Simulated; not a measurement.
# K2NaYF6: unfolded bands, part 2 of 3

How much of the parent's band structure survives the superstructure in K2NaYF6?

DFT, LDA, plane-wave PAW, default files, scalar-relativistic (the session's first sound run).

So far: Starting point; Effective bands.

### Step 2. Effective bands (continued)

Simulated valence spectra by photon energy, shown to 13 eV, since a deeper line would dwarf them at some energies; the 100 % can be that line's tail at the edge; this run's widths, added to any smearing of the DOS itself: Gaussian 0.45 eV, Lorentzian 0.05 eV plus 0.08 an eV of depth. Intensity against binding energy, zero at the valence-band maximum; values in % of the maximum within 13 eV:

```
binding energy (eV)  21.2 eV  100 eV  250 eV  1486.7 eV  5414.7 eV
               -1.0    0.879   0.915    1.07      0.944       1.52
               -0.5     2.67    2.69    2.86       1.63       1.95
                0.0     46.9    47.2    47.2       17.3       9.93
                0.5     97.6    97.4    97.5       36.2       21.3
                1.0     62.1    56.3    57.9       25.6       18.3
                1.5     55.2    45.9    48.5       25.3       21.4
                2.0     13.1    11.3    12.0       6.71       6.67
                2.5     1.95    1.82    2.15       1.86       2.69
                3.0    0.821   0.863    1.18       1.46       2.46
                3.5    0.478   0.581   0.926       1.43       2.52
                4.0    0.317   0.460   0.844       1.50       2.69
                4.5    0.227   0.404   0.842       1.64       2.91
                5.0    0.171   0.384   0.893       1.83       3.20
                5.5    0.133   0.389   0.995       2.10       3.57
                6.0    0.107   0.417    1.16       2.47       4.05
                6.5   0.0882   0.473    1.41       3.01       4.70
                7.0   0.0738   0.571    1.81       3.82       5.65
                7.5   0.0627   0.745    2.50       5.17       7.13
                8.0   0.0539    1.08    3.82       7.71       9.78
                8.5   0.0469    1.86    6.87       13.5       15.6
                9.0        -    4.23    16.1       31.0       32.8
                9.5        -    11.1    43.1       81.6       82.1
               10.0        -    11.5    44.7       84.7       85.4
               10.5        -    4.52    17.2       33.2       36.1
               11.0        -    2.07    7.48       15.2       19.3
               11.5        -    1.32    4.46       9.79       14.7
               12.0        -    1.05    3.29       7.87       13.8
               12.5        -   0.961    2.83       7.36       14.4
```

Maxima picked by a test of local sharpness, so broad peaks and shoulders can be missing; peaks within 0.45 eV of a curve's cut are left out. Valence peaks, by row:

```
photon energy (eV)  binding energy (eV)  height (% of the maximum within 13 eV)  main shell  its share (%)
              21.2                1.308                                   61.89        F 2p          81.68
              21.2               0.4078                                     100        F 2p          98.84
               100                18.26                                   22.11       Na 2p          70.29
               100                9.758                                   13.61        K 3p          96.93
               100               0.4078                                     100        F 2p          99.81
               250                26.11                                   8.267        K 3s          89.38
               250                18.46                                   44.64        F 2s          47.81
               250                9.758                                   52.89        K 3p          98.32
               250                1.308                                   54.32        F 2p          93.43
               250               0.4078                                     100        F 2p          99.22
              1487                26.11                                    47.3        K 3s          94.49
              1487                19.16                                     110        F 2s          70.52
              1487                16.81                                   102.1        Y 4p          57.95
              1487                9.758                                     100        K 3p          97.47
              1487                1.358                                   27.81        F 2p          62.63
              1487               0.4078                                    36.8        F 2p          93.38
              5415                26.11                                   180.1        K 3s          96.66
              5415                19.41                                   253.2        F 2s           63.5
              5415                16.81                                   261.2        Y 4p          66.22
              5415                9.758                                     100        K 3p          93.82
              5415                1.358                                   22.82        F 2p          35.88
              5415               0.5078                                   21.36        F 2p          73.63
```

Shapes are the site's partial DOS without matrix elements, which overweights lines from ligand s bands. Table of intensity by emission energy less the core level's binding energy, zero at the valence-band maximum; read off at these points; values in % of the unpolarised maximum:

```
emission energy less the core level's binding energy (eV)  Y L-beta2     F K
                                                   -26.50       1.18  0.0143
                                                   -26.00       1.29  0.0153
                                                   -25.50       1.36  0.0160
                                                   -25.00       1.43  0.0167
                                                   -24.50       1.54  0.0179
                                                   -24.00       1.70  0.0194
                                                   -23.50       1.94  0.0215
                                                   -23.00       2.29  0.0244
                                                   -22.50       2.78  0.0285
                                                   -22.00       3.47  0.0346
                                                   -21.50       4.47  0.0446
                                                   -21.00       5.93  0.0620
                                                   -20.50       8.08  0.0932
                                                   -20.00       11.1   0.133
                                                   -19.50       14.7   0.141
                                                   -19.00       17.3   0.124
                                                   -18.78       17.6   0.121
                                                   -18.50       17.0   0.124
                                                   -18.00       14.2   0.130
                                                   -17.50       10.8   0.138
                                                   -17.00       7.92   0.167
                                                   -16.50       5.89   0.158
                                                   -16.00       4.51   0.108
                                                   -15.50       3.58  0.0756
                                                   -15.00       2.94  0.0608
                                                   -14.50       2.50  0.0543
                                                   -14.00       2.20  0.0520
                                                   -13.50       2.00  0.0520
                                                   -13.00       1.88  0.0536
                                                   -12.50       1.83  0.0566
                                                   -12.00       1.87  0.0612
                                                   -11.50       2.01  0.0681
                                                   -11.00       2.30  0.0794
                                                   -10.50       2.78   0.103
                                                   -10.00       3.27   0.156
                                                    -9.50       3.31   0.161
                                                    -9.00       2.93   0.128
                                                    -8.50       2.61   0.124
                                                    -8.00       2.50   0.134
                                                    -7.50       2.56   0.151
                                                    -7.00       2.77   0.174
                                                    -6.50       3.11   0.206
                                                    -6.00       3.63   0.247
                                                    -5.50       4.38   0.304
                                                    -5.00       5.48   0.385
                                                    -4.50       7.13   0.504
                                                    -4.00       9.74   0.691
                                                    -3.50       14.2    1.02
                                                    -3.00       22.3    1.67
                                                    -2.50       38.2    3.44
                                                    -2.00       67.4    13.6
                                                    -1.50       97.3    48.2
                                                    -1.38       99.8    53.1
                                                    -1.00       89.1    58.5
                                                    -0.50       56.6    97.4
                                                    -0.38       49.6    99.8
                                                     0.00       32.5    48.8
                                                     0.50       19.4    6.20
                                                     1.00       12.5    2.43
```

Sums over each group's atoms; left-over states aren't shared out by site. Site centres, by row:

```
group  element  shell  occupied states  centre of occupied part (eV)  centre up to the window's top (eV)
   Y1        Y     5s           0.3079                        -12.07                               3.859
   Y1        Y     4p            5.838                        -17.85                              -17.85
   Y1        Y     4d            1.489                        -5.569                                5.53
   K2        K     3s            3.962                         -26.1                               -26.1
   K2        K     4s           0.3443                        -8.995                               6.467
   K2        K     3p             11.9                        -9.764                              -9.764
  Na4       Na     3s           0.2427                        -10.16                               4.371
  Na4       Na     2p            5.981                         -18.2                               -18.2
   F5        F     2s            11.33                        -18.59                              -17.69
   F5        F     2p            34.12                       -0.8577                             -0.5845
```

Window up to 9.8 eV. Shell moments, by row:

```
element  shell  occupied states an atom  centre of occupied part (eV)  rms width of occupied part (eV)  centre up to the window's top (eV)  rms width up to the window's top (eV)
      Y     5s                   0.3079                        -12.07                            8.556                               3.859                                  9.824
      Y     4p                    5.838                        -17.85                            1.436                              -17.85                                  1.436
      Y    5p*                   0.2153                       -0.6831                           0.6046                               7.297                                  4.112
      Y     4d                    1.489                        -5.569                            7.476                                5.53                                  6.625
      K     3s                    1.981                         -26.1                          0.01169                               -26.1                                0.01169
      K     4s                   0.1721                        -8.995                            9.235                               6.467                                  6.346
      K     3p                    5.949                        -9.764                           0.1521                              -9.764                                 0.1521
      K    4p*                  0.09099                       -0.8416                           0.6075                               8.368                                   3.08
     Na     3s                   0.2427                        -10.16                            8.964                               4.371                                   9.11
     Na     2p                    5.981                         -18.2                           0.3644                               -18.2                                 0.3644
     Na    3p*                     0.08                        -0.842                           0.7043                                8.48                                  2.958
      F     2s                    1.888                        -18.59                            1.754                              -17.69                                  5.147
      F     2p                    5.686                       -0.8577                            1.381                             -0.5845                                  2.075
```

Broadened DOS, unweighted empty DOS against E, zero at the valence-band maximum; read off at these points:

```
E (eV)  broadened DOS, unweighted empty DOS (states/eV/cell)
 -0.93                                                     0
 -0.63                                                     0
 -0.43                                                     0
 -0.13                                                     0
 -0.03                                                     0
  0.17                                                     0
  0.47                                                     0
  0.67                                                     0
  0.97                                                     0
  1.27                                                     0
  1.57                                                     0
  1.77                                                     0
  2.07                                                     0
  2.37                                                     0
  2.57                                                     0
  2.87                                                     0
  3.17                                                     0
  3.47                                                     0
  3.67                                                     0
  3.97                                                     0
  4.27                                                     0
  4.57                                                     0
  4.77                                                     0
  5.07                                                     0
  5.37                                                3.5e-4
  5.67                                                0.0134
  5.87                                                0.0634
  6.17                                                 0.236
  6.47                                                 0.429
  6.67                                                 0.545
  6.97                                                 0.723
  7.27                                                 0.944
  7.57                                                  1.32
  7.77                                                  2.09
  8.07                                                  7.70
  8.27                                                  11.8
  8.37                                                  11.3
  8.67                                                  4.81
  8.87                                                  3.44
  9.17                                                  4.85
```

ELF in the ac plane of the conventional cell at fractional y = 0.000, with atoms of Y and Na and F within 0.2 Å of it. It is the smooth field of the valence electrons, not physical close to the nuclei.

Ten even steps from '0' (0.00) to '9' (0.83), each cell a mean:
```
8972788981265650598894498
9841699861145520379983279
4210256520001000146641023
6530012100256541001100145
9973000002799984100001589
6984000004897896200002698
8983000004897896200002699
9851000002588873000000378
2210023310123320023310012
2100478741257641268752002
6511799972699983499984036
3622897883796894597895155
5622898972798993598895156
5301689961489972389973025
1000256520134310146630001
6520012100256541001100146
9962000003799985100001589
7984000004896896200002698
7984000004898996100002698
8851000001589973000000478
3210133200123210013320023
7521478740012200268862146
9962799971156630489984389
6973887982363551598795498
```
Columns run along a (8.9 Å), rows up along c (8.9 Å), edges of the conventional cell, whose origin can differ from the input's. Atoms in or near the plane, at fractional coordinates: Y at (0.00, 0.00), Y at (0.50, 0.50), Na at (0.50, 0.00), Na at (0.00, 0.50), F at (0.50, 0.26), F at (0.00, 0.76), F at (0.76, 0.00), F at (0.26, 0.50), F at (0.00, 0.24), F at (0.50, 0.74), F at (0.24, 0.00), F at (0.74, 0.50).

Electrostatic potential energy in the ac plane of the conventional cell at fractional y = 0.000, with atoms of Y and Na and F within 0.2 Å of it. With pseudopotentials it is smooth inside the atoms' cores, unlike the true potential.

Ten even steps from '_' (-52 eV) to '@' (9 eV), each cell a mean:
```
____==%%##--::==@@@@%%--__..**@@@@**::::++%%**::__
::--**%%@@##**%%@@@@@@##****%%@@@@@@##**%%@@%%++::
**##%%@@@@@@@@@@@@@@@@@@@@@@@@@@@@@@@@@@@@@@@@%%##
%%@@@@@@@@@@@@@@@@@@@@@@@@@@@@@@@@@@@@@@@@@@@@@@%%
--**@@@@@@@@@@@@@@@@@@##==++@@@@@@@@@@@@@@@@@@%%==
..--@@@@@@@@@@@@@@@@@@==..::**@@@@@@@@@@@@@@@@**::
::++@@@@@@@@@@@@@@@@@@==..::##@@@@@@@@@@@@@@@@##--
##@@@@@@@@@@@@@@@@@@@@##++**@@@@@@@@@@@@@@@@@@@@%%
@@@@@@@@@@@@@@@@@@@@@@%%%%%%%%@@@@@@@@@@@@@@@@@@@@
%%%%@@@@@@@@@@@@@@@@##**==++##%%@@@@@@@@@@@@@@@@%%
--**%%@@@@**==++%%%%++::__..--##@@##==++%%@@@@##==
__::%%@@%%--..::**%%==______..**%%==..::**@@@@++__
__--%%@@%%==::--##%%==______::**%%++::::**@@@@**..
**##@@@@@@%%**##@@%%**--::::++%%@@%%**##@@@@@@%%**
@@@@@@@@@@@@@@@@@@@@%%##**##%%@@@@@@@@@@@@@@@@@@@@
@@@@@@@@@@@@@@@@@@@@@@@@%%%%@@@@@@@@@@@@@@@@@@@@@@
==##@@@@@@@@@@@@@@@@@@**--==%%@@@@@@@@@@@@@@@@@@++
..==@@@@@@@@@@@@@@@@%%--..::**@@@@@@@@@@@@@@@@**::
..==@@@@@@@@@@@@@@@@@@++::--##@@@@@@@@@@@@@@@@**::
++%%@@@@@@@@@@@@@@@@@@@@##%%@@@@@@@@@@@@@@@@@@@@**
%%%%@@@@@@@@@@@@@@@@@@@@@@@@@@@@@@@@@@@@@@@@@@%%%%
==**%%@@@@@@@@@@@@@@@@%%%%%%@@@@@@@@@@@@@@@@%%##++
__::++%%%%++==**@@@@%%**--==##@@@@%%====##@@##--..
____==%%**::..--%%@@%%::____++@@@@++::..==%%**..__
```
Columns run along a (8.9 Å; values clipped at the 3rd and 97th percentile), rows up along c (8.9 Å), edges of the conventional cell, whose origin can differ from the input's. Atoms in or near the plane, at fractional coordinates: Y at (0.00, 0.00), Y at (0.50, 0.50), Na at (0.50, 0.00), Na at (0.00, 0.50), F at (0.50, 0.26), F at (0.00, 0.76), F at (0.76, 0.00), F at (0.26, 0.50), F at (0.00, 0.24), F at (0.50, 0.74), F at (0.24, 0.00), F at (0.74, 0.50).

Valence density in the ac plane of the conventional cell at fractional y = 0.000, with atoms of Y and Na and F within 0.2 Å of it. It is the smooth field of the valence electrons, not physical close to the nuclei.

Values in e/Å³, 13 rows by 16 columns, each cell a mean:
```
 3  1  1  4  4  1  0  4  6  1  0  3  5  1  1  3
 1  0  0  0  0  0  0  0  0  0  0  0  0  0  0  1
 5  1  0  0  0  0  0  3  4  1  0  0  0  0  0  4
 6  1  0  0  0  0  0  5  7  1  0  0  0  0  0  4
 0  0  0  0  0  0  0  1  1  0  0  0  0  0  0  0
 3  0  0  1  3  1  0  2  2  1  0  2  2  0  0  2
13  1  0  5  9  2  1  3  4  2  1  7  8  1  0  8
 1  0  0  1  1  0  0  1  2  0  0  1  1  0  0  1
 1  0  0  0  0  0  0  1  2  0  0  0  0  0  0  1
 8  1  0  0  0  0  0  6  8  1  0  0  0  0  0  5
 3  1  0  0  0  0  0  1  2  0  0  0  0  0  0  2
 1  0  0  0  0  0  0  0  0  0  0  0  0  0  0  1
 3  1  1  5  6  1  0  7 10  1  0  4  7  1  1  3
```
Columns run along a (8.9 Å), rows up along c (8.9 Å), edges of the conventional cell, whose origin can differ from the input's. Atoms in or near the plane, at fractional coordinates: Y at (0.00, 0.00), Y at (0.50, 0.50), Na at (0.50, 0.00), Na at (0.00, 0.50), F at (0.50, 0.26), F at (0.00, 0.76), F at (0.76, 0.00), F at (0.26, 0.50), F at (0.00, 0.24), F at (0.50, 0.74), F at (0.24, 0.00), F at (0.74, 0.50).

The spectra weight each projected shell by its atomic cross section (Dirac–Hartree–Slater) and angular factor, for linear light with the analyser at 10° from the polarisation. Broadening, on top of any smearing of the DOS itself: a Gaussian of 0.45 eV and a Lorentzian of 0.05 eV plus 0.08 times the binding energy (full widths), Fermi edge at 77 K. Curves are cut 10 eV under the photon energy, above any shell that the free atom's threshold puts out of reach, or at the lower edge of the window: 8.8 eV at 21.2 eV, 27 eV at 100 eV, 27 eV at 250 eV, 27 eV at 1486.7 eV and 27 eV at 5414.7 eV. A star in tables and legends marks shells that hold the states left over by the projection (0.3 % of the filled ones), a stand-in for orbitals that the files don't project on. Dipole terms alone, which is rough above 3 keV; no background, satellites or final-state effects.

Share of each shell in the spectrum's area (%), by photon energy:

```
shell  21.2 eV  100 eV  250 eV  1486.7 eV  5414.7 eV
 Y 4p      0.0     0.5     4.5       24.0       31.8
 Y 4d      7.4     0.0     0.8        1.0        0.3
 K 3s      0.0     2.2     4.3       12.7       22.4
 K 3p      0.0     8.4    18.8       17.0        7.4
Na 2p      0.0    17.4    14.6        3.6        0.9
 F 2s      0.0    14.4    24.5       36.0       35.4
 F 2p     92.5    56.9    32.3        5.4        1.1
```

Wall times in the study that this comes from, which may hold more runs than are used here (K2NaYF6, 10 atoms, k-mesh 6×6×6, cutoff 420 eV), all on 4 threads of AMD EPYC 9R14 (Zen 4), shared host:

| run | level | dense mesh | wall time |
| --- | --- | --- | --- |
| SCF, states at listed k-points, bands and DOS | LDA | 8×8×8 | 15 s |
| SCF and states at listed k-points | LDA, spin-orbit | – | 57 s |

(Part 2 of 3 ends here.)

[Logs are printed without paths, hosts, clocks, repeated set-up lines and the standing remarks that a program may print on its own settings, such as how far it seeks lower states.]

[Hosts, paths, dates, database ids (printed as entryN), source tags and the programs' standing remarks are cut or masked in the printed files.]

[Maps of the electrostatic potential energy from the program leave out the sawtooth potential of an applied field or a dipole correction, so their vacuum need not be flat; work functions include it.]
